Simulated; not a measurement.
# Angle-resolved view of trilayer YCl, part 2 of 3

How far below the vacuum do the levels of trilayer YCl lie, and where along the normal do they sit?

DFT, r2SCAN, plane-wave PAW, default files, scalar-relativistic.

So far, work function, upper face (eV): step 3 (relaxation) 4.75.

### 4. Bands by layer (continued)

Peaks of A(k,E) at the labelled points: for each region the eleven nearest the zero at most, each over 6 % of that point's highest, and the highest may be left out; weight and spread sum the levels within three half widths or 0.3 eV, so near peaks share levels. Peaks of the spectral function, the first 40 of 71 rows:

```
point  weight on  E (eV)  A (1/eV)  weight near the peak  rms spread of levels (eV)
    K      total   -5.86     11.53                    10                      0.104
    K      total   -5.62     30.13                    12                      0.139
    K      total    -5.4     12.96                    10                      0.093
    K      total   -4.94     19.74                     6                      0.049
    K      total    -0.4     13.02                     3                          0
    K      total   -0.04     24.29                     6                      0.002
    K      total    2.66     16.73                     6                      0.063
    K        top   -5.66     4.309                 1.999                      0.134
    K        top    -5.4     4.457                 1.998                      0.134
    K        top   -5.04     4.196                 1.001                      0.009
    K        top    -0.4     2.167                   0.5                          0
    K        top   -0.04     4.027                 0.999                      0.001
    K        top    2.66     3.844                     1                      0.025
    K     middle   -5.86     2.961                  2.26                      0.118
    K     middle    -5.6     6.622                 2.261                      0.119
    K     middle   -4.94     4.256                 1.061                      0.008
    K     middle    -0.4     4.289                 0.988                          0
    K     middle   -0.04     8.033                 1.979                      0.001
    K     middle     2.6     4.378                 1.783                      0.077
    K     middle    2.74     4.572                 1.783                      0.077
    Γ      total   -6.18     6.686                     2                      0.041
    Γ      total    -5.7     8.569                     2                      0.008
    Γ      total   -5.34     5.875                     2                      0.067
    Γ      total   -5.24     5.842                     2                      0.067
    Γ      total    -4.4     36.99                    12                      0.052
    Γ      total   -2.16     6.415                     3                      0.103
    Γ      total   -2.04     5.566                     3                      0.103
    Γ      total   -0.18      7.09                     3                      0.084
    Γ      total       2     35.15                     9                      0.015
    Γ      total    2.54     23.57                     6                      0.016
    Γ        top    -5.7     3.617                 0.913                      0.008
    Γ        top   -4.38     7.843                     2                      0.011
    Γ        top   -2.16     1.312                 0.505                      0.089
    Γ        top   -0.18     1.385                 0.498                      0.072
    Γ        top       2     5.867                 1.488                      0.013
    Γ        top    2.52     3.964                 1.001                      0.014
    Γ     middle    -6.2     1.723                 0.521                      0.041
    Γ     middle   -5.34     1.403                 0.534                      0.067
    Γ     middle   -5.24     1.549                 0.534                      0.067
    Γ     middle   -4.48     7.016                 2.395                       0.05
```

The DOS has structure finer than the step of the table below, so its rows give means over 2 eV, whole bins alone (the curve runs from -25.8 to 2.77 eV). Peaks (eV: height): total -23.7: 84.2, -17.1: 38.0, -4.9: 32.3, 0.0: 29.5; Cl 3p -5.9: 18.4, -4.9: 28.4; Y 4d 0.0: 25.1, 2.6: 16.4; Y 5s -1.7: 1.75, -1.4: 1.77, -1.1: 1.57, -0.1: 1.45; Y 5p* -17.1: 0.701, -4.9: 0.366, 0.0: 1.65, 2.6: 0.798.

* holds the states left over by the projection beside any projected weight of its own. Table of DOS by E, zero at the Fermi level; means over each step; values in states/eV/cell:

```
E (eV)  total    Cl 3p    Y 4d     Y 5s   Y 5p*   Cl 3s  Y 4p
   -24   18.0   0.0843   0.100   0.0618       0  0.0802  17.7
   -22      0        0       0        0       0       0     0
   -20      0        0       0        0       0       0     0
   -18   5.42  0.00831   0.277    0.212   0.104    4.82     0
   -16  0.576   8.1e-4  0.0370  0.00845  0.0102   0.519     0
   -14      0        0       0        0       0       0     0
   -12      0        0       0        0       0       0     0
   -10      0        0       0        0       0       0     0
    -8      0        0       0        0       0       0     0
    -6   10.9     9.31   0.915    0.470   0.118  0.0729     0
    -4   7.12     6.35   0.602   0.0667  0.0666  0.0300     0
    -2   1.69    0.267   0.472    0.822   0.116  0.0180     0
     0   6.86    0.348    5.60    0.483   0.403  0.0276     0
```

Simulated valence spectra by photon energy, shown to 13 eV, since a deeper line would dwarf them at some energies; the 100 % can be that line's tail at the edge; this run's widths, added to any smearing of the DOS itself: Gaussian 0.2 eV, Lorentzian 0.05 eV plus 0.03 an eV of depth. Table of intensity by binding energy, zero at the Fermi level; values in % of the maximum within 13 eV:

```
binding energy (eV)  21.2 eV  40.8 eV  1486.7 eV  5950 eV  8047.8 eV
               -1.0    0.439    0.542      0.514    0.853      0.975
               -0.5     1.18     1.34       1.02     1.35       1.48
                0.0     69.8     75.5       45.1     40.3       40.0
                0.5     23.9     26.0       16.2     16.6       17.4
                1.0     14.2     15.6       11.6     19.0       23.4
                1.5     8.62     9.56       9.18     20.1       26.2
                2.0     3.68     4.15       5.71     14.7       19.3
                2.5     1.02     1.07       1.36     2.46       2.95
                3.0     1.23     1.19       1.47     2.06       2.27
                3.5     2.14     1.92       2.36     2.87       3.04
                4.0     6.10     5.22       6.18     6.48       6.56
                4.5     55.5     45.5       53.6     50.6       49.2
                5.0     99.2     81.3       98.6     99.2       99.4
                5.5     60.1     52.0       59.4     62.8       64.6
                6.0     49.1     36.0       50.0     50.9       51.4
                6.5     6.83     5.06       7.38     8.23       8.54
                7.0     2.10     1.85       2.52     3.32       3.58
                7.5     1.11     1.12       1.56     2.40       2.67
                8.0    0.705    0.826       1.18     2.08       2.37
                8.5    0.491    0.678       1.01     1.98       2.29
                9.0    0.363    0.600      0.928     1.97       2.31
                9.5    0.280    0.559      0.897     2.04       2.41
               10.0    0.223    0.543      0.900     2.15       2.56
               10.5    0.182    0.543      0.929     2.30       2.76
               11.0    0.152    0.558      0.982     2.51       3.01
               11.5        -    0.585       1.06     2.77       3.33
               12.0        -    0.625       1.16     3.10       3.74
               12.5        -    0.681       1.30     3.52       4.26
```

Maxima picked by a test of local sharpness, so broad peaks and shoulders can be missing; peaks within 0.45 eV of a curve's cut are left out. Valence peaks, by row:

```
photon energy (eV)  binding energy (eV)  height (% of the maximum within 13 eV)  main shell  its share (%)
              21.2                  5.8                                   59.47       Cl 3p          84.31
              21.2                 4.95                                     100       Cl 3p          85.59
              21.2                  0.6                                   24.31        Y 4d          94.22
              21.2                  0.1                                    92.5        Y 4d          95.85
              40.8                23.75                                   323.4        Y 4p           99.4
              40.8                17.15                                   39.83       Cl 3s          84.68
              40.8                  5.1                                   83.08       Cl 3p          80.02
              40.8                  0.6                                   26.41        Y 4d          94.08
              40.8                  0.1                                     100        Y 4d          96.19
              1487                23.75                                   510.6        Y 4p          99.45
              1487                17.15                                   120.4       Cl 3s          95.49
              1487                 5.85                                   58.86       Cl 3p          86.95
              1487                 4.95                                     100       Cl 3p           87.6
              1487                 0.65                                   16.95        Y 4d          80.09
              1487                  0.1                                   60.11        Y 4d          88.31
              5950                23.75                                    1437        Y 4p          99.57
              5950                17.15                                   344.3       Cl 3s          96.66
              5950                 5.85                                   59.74       Cl 3p          79.15
              5950                 4.95                                     100       Cl 3p          80.89
              5950                  1.7                                   20.25        Y 5s          68.98
              5950                  1.5                                   20.22        Y 5s          68.84
              5950                  1.1                                   19.78        Y 5s          61.23
              5950                 0.75                                   20.35        Y 4d          42.96
              5950                  0.1                                    54.6        Y 4d          68.63
              8048                23.75                                    1713        Y 4p          99.56
              8048                17.15                                   429.1       Cl 3s          96.73
              8048                 5.85                                   60.38       Cl 3p          74.97
              8048                    5                                     100       Cl 3p          76.32
              8048                  1.7                                   26.59        Y 5s          75.83
              8048                  1.5                                   26.31        Y 5s          76.39
              8048                  1.1                                   24.76        Y 5s          70.63
              8048                 0.75                                   23.24        Y 5s          51.82
              8048                  0.1                                   54.71        Y 4d          59.65
```

The planar mean, electrostatic potential oscillates, so the rows of the table below give means over windows of 2.37 Å about each position, cut where the curve ends. Its maxima inside the range that stand out by 2 % of the span (Å: eV): 8.0: -3.56, 10.4: 1.30, 12.9: -3.71, 15.1: 4.27, 17.4: -3.76, 19.7: 1.32, 22.1: -3.76, 24.4: 4.27, 26.6: -3.71, 29.1: 1.30, 31.5: -3.56. Its minima: 7.4: -6.47, 9.0: -12.7, 11.8: -12.7, 13.6: -6.51, 16.7: -6.52, 18.3: -12.7, 21.2: -12.7, 22.8: -6.52, 25.9: -6.51, 27.6: -12.7, 30.5: -12.7, 32.1: -6.47.

From the Fermi level. Planar mean, electrostatic potential against z; means over each step:

```
z (Å)  planar mean, electrostatic potential (eV)
 1.19                                       4.74
 3.56                                       4.74
 5.93                                       2.69
 8.29                                      -7.87
10.67                                      -3.82
13.04                                      -6.46
15.41                                       1.28
17.77                                      -8.05
20.14                                      -4.24
22.52                                      -5.41
24.89                                      0.702
27.25                                      -7.87
29.62                                      -4.80
32.00                                      -4.27
34.37                                       4.57
36.74                                       4.74
39.11                                       4.74
```

The intensity has structure finer than the step of the table below, so its rows give means over 2 eV, whole bins alone (the curve runs from -25.8 to 1.38 eV). Peaks (eV: height): Cl K-beta -5.0: 99.9; Cl K-beta, E along x -4.9: 94.3; Cl K-beta, E along y -4.9: 94.3; Cl K-beta, E along z -5.1: 118; Cl L2,3 -17.1: 99.2.

Shapes are the site's partial DOS without matrix elements, which overweights lines from ligand s bands. Table of intensity by emission energy less the core level's binding energy, zero at the Fermi level; means over each step; values in % of the unpolarised maximum:

```
emission energy less the core level's binding energy (eV)  Cl K-beta  Cl K-beta, E along x  Cl K-beta, E along y  Cl K-beta, E along z  Cl L2,3  Y L-beta2
                                                      -24      0.449                 0.420                 0.420                 0.506     1.01       2.23
                                                      -22      0.205                 0.203                 0.203                 0.208    0.680       1.37
                                                      -20      0.158                 0.156                 0.156                 0.163     1.88       1.53
                                                      -18      0.222                 0.207                 0.207                 0.250     38.0       5.40
                                                      -16      0.282                 0.271                 0.271                 0.304     21.8       4.61
                                                      -14      0.393                 0.392                 0.392                 0.395     1.42       1.67
                                                      -12      0.662                 0.662                 0.662                 0.660    0.498       1.59
                                                      -10       1.38                  1.39                  1.39                  1.37    0.258       2.46
                                                       -8       4.99                  5.07                  5.07                  4.82    0.170       6.31
                                                       -6       56.9                  55.0                  55.0                  60.8    0.893       27.7
                                                       -4       41.5                  44.1                  44.1                  36.3    0.513       25.8
                                                       -2       5.02                  4.76                  4.76                  5.51    0.285       36.2
                                                        0       2.78                  2.38                  2.38                  3.35    0.241       76.9
```

Window up to 2.8 eV. Shell moments, by row:

```
element  shell  occupied states an atom  centre of occupied part (eV)  rms width of occupied part (eV)  centre up to the window's top (eV)  rms width up to the window's top (eV)
     Cl     3s                    1.852                        -16.95                            2.204                              -16.82                                  2.693
     Cl     3p                    5.424                        -5.175                            1.636                              -4.957                                  2.033
      Y     5s                   0.6798                        -4.751                             5.98                              -4.334                                   5.97
      Y     4p                     5.89                        -23.75                            0.152                              -23.75                                  0.152
      Y    5p*                   0.2227                        -4.782                            5.981                              -2.253                                  5.629
      Y     4d                    1.854                        -3.088                            5.005                            -0.03482                                  3.891
```

Shapes are the site's partial DOS without matrix elements, which overweights lines from ligand s bands. Emission peaks, by row:

```
                line  energy (eV)  height (%)
           Cl K-beta        -5.05         100
Cl K-beta, E along x         -4.9       94.55
Cl K-beta, E along y         -4.9       94.55
Cl K-beta, E along z        -5.15       118.2
Cl K-beta, E along z         -1.9       6.196
             Cl L2,3       -17.15         100
           Y L-beta2       -17.15       8.179
           Y L-beta2         -5.1       39.28
           Y L-beta2        -0.25         100
```

Recipe: projected DOS times atomic cross section and asymmetry factor (unpolarised light, 45° from the beam), occupied states only, Fermi edge at 300 K, a Lorentzian width of 0.05 eV growing by 0.03 eV per eV of binding energy, and a resolution of 0.2 eV. Each atom is damped by exp[−depth/(λ cos θ)], θ = 0° from the normal, λ from the universal curve. Curves are cut 10 eV under the photon energy, above any shell that the free atom's threshold puts out of reach, or at the lower edge of the window: 11.2 eV at 21.2 eV, 25.9 eV at 40.8 eV, 25.9 eV at 1486.7 eV, 25.9 eV at 5950 eV and 25.9 eV at 8047.8 eV. A star in tables and legends marks shells that hold the states left over by the projection (0.8 % of the filled ones), a stand-in for orbitals that the files don't project on. Matrix elements of the solid and inelastic losses aren't modelled, nor non-dipole terms, which matter above 3 keV.

Share of each shell in the spectrum's area (%), by photon energy:

```
shell  21.2 eV  40.8 eV  1486.7 eV  5950 eV  8047.8 eV
Cl 3s      0.0      5.6       12.7     14.7       15.4
Cl 3p     63.9     14.6       13.0      4.8        3.8
 Y 5s      0.1      0.3        0.7      1.5        1.9
 Y 4p      0.0     66.6       68.9     77.6       77.9
 Y 4d     35.9     12.7        4.6      1.3        1.0
```

Regions along c: top from 29.0 to 36.2 Å, middle from 16.6 to 22.9 Å.

States with weight above 0.08 nearest the zero at K of the zone, within the window kept, -6.2 to 3.1 eV (levels that the program groups as degenerate share a row):

```
E (eV)  weight, total  weight, top  weight, middle
 -0.40           1.00         0.00            0.99
 -0.40           2.00         0.50            0.00
 -0.03           2.00         0.08            1.13
 -0.03           2.00         0.10            0.85
 -0.03           1.00         0.41            0.00
 -0.03           1.00         0.41            0.00
  2.58           2.00         0.05            0.87
  2.66           1.00         0.45            0.00
  2.66           1.00         0.45            0.00
  2.74           2.00         0.06            0.91
```

States with weight above 0.08 nearest the zero at Γ of the zone, within the window kept, -6.2 to 3.1 eV (levels that the program groups as degenerate share a row):

```
E (eV)  weight, total  weight, top  weight, middle
 -2.02           1.00         0.13            0.46
 -0.28           1.00         0.15            0.39
 -0.18           1.00         0.25            0.01
 -0.07           1.00         0.10            0.50
  1.98           2.00         0.20            1.09
  1.98           1.00         0.12            0.42
  1.99           2.00         0.50            0.00
  2.00           1.00         0.24            0.00
  2.00           2.00         0.30            0.82
  2.03           1.00         0.13            0.47
```

The largest force component on a free atom is 0.040 eV/Å, a little over the usual target of 0.03 eV/Å. At the Fermi level the DOS is 27.31 states/eV a cell, and on the broadened curves Y 4d holds 85 % of the total there.

Measured cost: 29 s on 4 threads of AMD EPYC 9R14 (Zen 4), shared host (SCF, states at listed k-points, fields at the nuclei and DOS, r2SCAN, YCl, 12 atoms, k-mesh 12×12×1, cutoff 500 eV).

(Part 2 of 3 ends here.)

[Logs are printed without paths, hosts, clocks, repeated set-up lines and the standing remarks that a program may print on its own settings, such as how far it seeks lower states.]

[Hosts, paths, dates, database ids (printed as entryN), source tags and the programs' standing remarks are cut or masked in the printed files.]

[Maps of the electrostatic potential energy from the program leave out the sawtooth potential of an applied field or a dipole correction, so their vacuum need not be flat; work functions include it.]
